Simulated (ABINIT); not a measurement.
**Quasiparticle gap of AlP (F-43m) in ABINIT**

Aim: the G0W0 gap of AlP (F-43m) on LDA, step by step.

Program: ABINIT 10.8.3. Level of theory: LDA and many-body steps on it, plane waves. Results are calculated unless marked as measured.

### Step 1. The structure

The structure is cubic, space group F-43m (No. 216). Conventional cell: a = 5.473 Å, b = 5.473 Å, c = 5.473 Å, α = 90.00°, β = 90.00°, γ = 90.00°. Nearest to Al lie 4 P at 2.37 Å. Nearest to P lie 4 Al at 2.37 Å. Farther neighbours are not listed.

The cell and positions are those that the Materials Project relaxed with its own functionals (PBE, PBE+U or r2SCAN), kept fixed.

### Step 2. Ground state

This step: ABINIT 10.8.3; DFT, LDA, plane waves, norm-conserving pseudopotentials.

The ground-state density comes first.

Contents of run.abi:

```
acell 3*1.0 Angstrom
rprim 
  -0.000000000000 2.736483713000 2.736483713000
  2.736483713000 -0.000000000000 2.736483713000
  2.736483713000 2.736483713000 -0.000000000000
ntypat 2
znucl 13 15
natom 2
typat 1 2
xred 
  0.000000000000 0.000000000000 0.000000000000
  0.750000000000 0.750000000000 0.750000000000
pp_dirpath "pseudos"
pseudos "Al.upf, P.upf"
ecut 18
ngkpt 6 6 6
nshiftk 1
shiftk 0 0 0
kptopt 1
chksymbreak 0
nband 9
occopt 1
tolvrs 1e-10
nstep 60
prtwf 0
optforces 0
optstress 0
indata_prefix "in"
outdata_prefix "out"
tmpdata_prefix "tmp"
```

Started as:

```sh
$ OMP_NUM_THREADS=1 mpirun -n 8 abinit run.abi > log
```

Numbers of over 12 decimals in the logs are rounded to 6 here.

Log:

```text
.Version 10.8.3 of ABINIT. v10.8.2 released Aug 2026.

 Symmetries : space group F-4 3 m (#216); Bravais cF (face-center cubic)
================================================================================
 Values of the parameters that define the memory need of the present run
     intxc =       0    ionmov =       0      iscf =       7    lmnmax =       6
     lnmax =       6     mgfft =      30  mpssoang =       3    mqgrid =    3001
     natom =       2  nloc_mem =       1    nspden =       1   nspinor =       1
    nsppol =       1      nsym =      24    n1xccc =    2501    ntypat =       2
    occopt =       1   xclevel =       1
-    mband =           9        mffmem =           1         mkmem =           2
       mpw =        1018          nfft =       27000          nkpt =          16
================================================================================
  Rough estimation (10% accuracy) of disk space for files :
================================================================================

--------------------------------------------------------------------------------
------------- Echo of variables that govern the present computation ------------
--------------------------------------------------------------------------------
 -outvars: echo values of preprocessed input variables --------
            acell      1.8897261259E+00  1.8897261259E+00  1.8897261259E+00 Bohr

      chksymbreak           0
             ecut      1.80000000E+01 Hartree
-          fftalg         312

              ixc       -1012
              kpt      0.00000000E+00  0.00000000E+00  0.00000000E+00
                       1.66666667E-01  0.00000000E+00  0.00000000E+00
                       3.33333333E-01  0.00000000E+00  0.00000000E+00
                       5.00000000E-01  0.00000000E+00  0.00000000E+00
                       1.66666667E-01  1.66666667E-01  0.00000000E+00
                       3.33333333E-01  1.66666667E-01  0.00000000E+00
                       5.00000000E-01  1.66666667E-01  0.00000000E+00
                      -3.33333333E-01  1.66666667E-01  0.00000000E+00
                      -1.66666667E-01  1.66666667E-01  0.00000000E+00
   [... 5 further rows ...]
                      -3.33333333E-01  3.33333333E-01  1.66666667E-01
                      -3.33333333E-01  5.00000000E-01  1.66666667E-01
         kptrlatt        6    0    0      0    6    0      0    0    6
          kptrlen      4.38791275E+01
P           mkmem           2
            natom           2
            nband           9
            ngfft          30      30      30
             nkpt          16
            nstep          60
             nsym          24
           ntypat           2
              occ      2.000000  2.000000  2.000000  2.000000  0.000000  0.000000
[...]
optforces           0
        optstress           0
            prtwf           0
            rprim     -0.0000000000E+00  2.7364837130E+00  2.7364837130E+00
[...]
spgroup         216

           tolvrs      1.00000000E-10

             xred      0.0000000000E+00  0.0000000000E+00  0.0000000000E+00
[...]
znucl       13.00000   15.00000

================================================================================

 chkinp: Checking input parameters for consistency.

================================================================================
== DATASET  1 ==================================================================
-   mpi_nproc: 8, omp_nthreads: 1 (-1 if OMP is not activated)

--- !DatasetInfo
iteration_state: {dtset: 1, }
dimensions: {natom: 2, nkpt: 16, mband: 9, nsppol: 1, nspinor: 1, nspden: 1, mpw: 1018, }
cutoff_energies: {ecut:  18.0, pawecutdg:  -1.0, }
electrons: {nelect:   8.00000000E+00, charge:   0.00000000E+00, occopt:   1.00000000E+00, tsmear:   1.00000000E-02, }

 Real(R)+Recip(G) space primitive vectors, cartesian coordinates (Bohr,Bohr^-1):
 R(1)=  0.0000000  5.1712048  5.1712048  G(1)= -0.0966893  0.0966893  0.0966893
 R(2)=  5.1712048  0.0000000  5.1712048  G(2)=  0.0966893 -0.0966893  0.0966893
 R(3)=  5.1712048  5.1712048  0.0000000  G(3)=  0.0966893  0.0966893 -0.0966893
 Unit cell volume ucvol=  2.7657008E+02 bohr^3
 Angles (23,13,12)=  6.00000000E+01  6.00000000E+01  6.00000000E+01 degrees

 getcut: wavevector=  0.0000  0.0000  0.0000  ngfft=  30  30  30
         ecut(hartree)=     18.000   => boxcut(ratio)=   2.15028

--- Pseudopotential description ------------------------------------------------
- Al Generated using ONCVPSP code by D. R. Hamann
- 13.00000   3.00000  180309                  znucl, zion, pspdat
12 -1012 2 -1 1854                            pspcod,pspxc,lmax,lloc,mmax
     nproj     2     2     2
  pspatm : epsatm=    0.57439143
         --- l  ekb(1:nproj) -->
[...]
pspatm: atomic psp has been read  and splines computed

- P Generated using ONCVPSP code by D. R. Hamann
- 15.00000   5.00000  180309                  znucl, zion, pspdat
12 -1012 2 -1 1298                            pspcod,pspxc,lmax,lloc,mmax
     nproj     2     2     2
  pspatm : epsatm=    7.03163270
         --- l  ekb(1:nproj) -->
[...]
2   -3.024864   -0.802189
 pspatm: atomic psp has been read  and splines computed

   6.08481930E+01                                ecore*ucvol(ha*bohr**3)
--------------------------------------------------------------------------------

_setup2: Arith. and geom. avg. npw (full set) are    1007.847    1007.817

================================================================================

--- !BeginCycle
iteration_state: {dtset: 1, }
solver: {iscf: 7, nstep: 60, nline: 4, wfoptalg: 0, }
tolerances: {tolvrs: 1.00E-10, }

     iter   Etot(hartree)      deltaE(h)  residm     vres2
 ETOT  1  -9.343761    -9.344E+00 2.859E-02 3.860E+01
 ETOT  2  -9.360909    -1.715E-02 9.911E-04 2.039E+00
 ETOT  3  -9.361593    -6.836E-04 3.335E-04 4.189E-02
 ETOT  4  -9.361600    -6.885E-06 1.103E-03 9.162E-04
 ETOT  5  -9.361600    -9.322E-08 9.697E-05 7.425E-06
 ETOT  6  -9.361600    -5.763E-10 3.860E-04 3.800E-07
 ETOT  7  -9.361600    -3.871E-11 1.529E-04 4.277E-09
 ETOT  8  -9.361600    -1.000E-12 1.984E-04 3.312E-11

 At SCF step    8       vres2   =  3.31E-11 < tolvrs=  1.00E-10 =>converged.

--- !ResultsGS
iteration_state: {dtset: 1, }
comment   : Summary of ground state results
lattice_vectors:
- [ -0.0000000,   5.1712048,   5.1712048, ]
- [  5.1712048,  -0.0000000,   5.1712048, ]
- [  5.1712048,   5.1712048,  -0.0000000, ]
lattice_lengths: [   7.31319,    7.31319,    7.31319, ]
lattice_angles: [ 60.000,  60.000,  60.000, ] # degrees, (23, 13, 12)
lattice_volume:   2.7657008E+02
convergence: {deltae: -1.000E-12, res2:  3.312E-11, residm:  1.984E-04, diffor:  0.000E+00, }
etotal    :  -9.36159986E+00
entropy   :   0.00000000E+00
fermie    :   1.48008836E-01
cartesian_stress_tensor: null
pressure_GPa: null
xred      :
- [  0.0000E+00,   0.0000E+00,   0.0000E+00, Al]
- [  7.5000E-01,   7.5000E-01,   7.5000E-01,  P]
cartesian_forces: null
force_length_stats: {min: null, max: null, mean: null, }

 Integrated electronic density in atomic spheres:
 ------------------------------------------------
 Atom  Sphere_radius  Integrated_density
    1        2.00000          0.94135514
    2        2.00000          2.87064761
================================================================================

 ----iterations are completed or convergence reached----

 Mean square residual over all n,k,spin=   22.743E-07; max=  19.841E-05
 reduced coordinates (array xred) for    2 atoms
       0.000000000000      0.000000000000      0.000000000000
       0.750000000000      0.750000000000      0.750000000000
 rms dE/dt=  0.0000E+00; max dE/dt=  0.0000E+00; dE/dt below (all hartree)
    1       0.000000000000      0.000000000000      0.000000000000
    2       0.000000000000      0.000000000000      0.000000000000

 cartesian coordinates (angstrom) at end:
    1      0.000000     0.000000     0.000000
    2      4.104726     4.104726     4.104726
 length scales=  1.889726125908  1.889726125908  1.889726125908 bohr
              =  1.000000000000  1.000000000000  1.000000000000 angstroms
 prteigrs : about to open file out_EIG
 Fermi (or HOMO) energy (hartree) =   0.14801   Average Vxc (hartree)=  -0.33906
 Eigenvalues (hartree) for nkpt=  16  k points:
 kpt#   1, nband=  9, wtk=  0.00463, kpt=  0.0000  0.0000  0.0000 (reduced coord)
  -0.27364    0.14801    0.14801    0.14801    0.25926    0.31210    0.31210    0.31210
   0.47124
 prteigrs : prtvol=0 or 1, do not print more k-points.

--- !EnergyTerms
iteration_state     : {dtset: 1, }
comment             : Components of total free energy in Hartree
kinetic             :  3.39034140928129E+00
hartree             :  9.22128625343263E-01
xc                  : -3.16702049060161E+00
Ewald energy        : -8.69929725170264E+00
psp_core            :  2.20010032409473E-01
local_psp           : -3.52719096566229E+00
non_local_psp       :  1.49942878581540E+00
total_energy        : -9.36159985511711E+00
total_energy_eV     : -2.54742109537912E+02
band_energy         : -1.23324736195179E-01

== END DATASET(S) ==============================================================
================================================================================

 -outvars: echo values of variables after computation  --------
           etotal     -9.3615998551E+00
            nband           9
             nkpt          16
          spgroup         216
 [... the other variables as echoed above ...]

 Calculation completed.
```

Elapsed: 2.7 s, on 8 MPI ranks of AMD EPYC 7B13 (Zen 3), shared host; peak memory 0.08 GiB.

Numbers from this step:

```yaml
total_energy: -254.7421 eV
gap: 1.463 eV
k_of_the_valence_top: 0, 0, 0
k_of_the_conduction_bottom: 0.5, 0.5, 0
least_direct_gap: 3.027 eV
```

The gap is indirect, with the least direct gap 1.56 eV higher.

(Part 1 of 3 ends here.)

[Paths, hosts, dates, memory and timing lines, banners, echoed tables and standing remarks are left out of the program output.]

[Logs are printed without paths, hosts, clocks, repeated set-up lines and the standing remarks that a program may print on its own settings, such as how far it seeks lower states.]

[Runs of the session that timed out or met a known fault of the program may be left out.]

[Hosts, paths, dates, database ids (printed as entryN), source tags and the programs' standing remarks are cut or masked in the printed files.]

[G0W0 gaps are taken among the corrected bands and points alone; a level outside them can change the order at an edge.]

[Where the unnamed code stands beside ABINIT at settings called matched, ABINIT's density can come from a denser mesh and the files from another edition; pairs whose starting gaps differed by over 0.03 eV were left out, so agreement reads better than it is.]
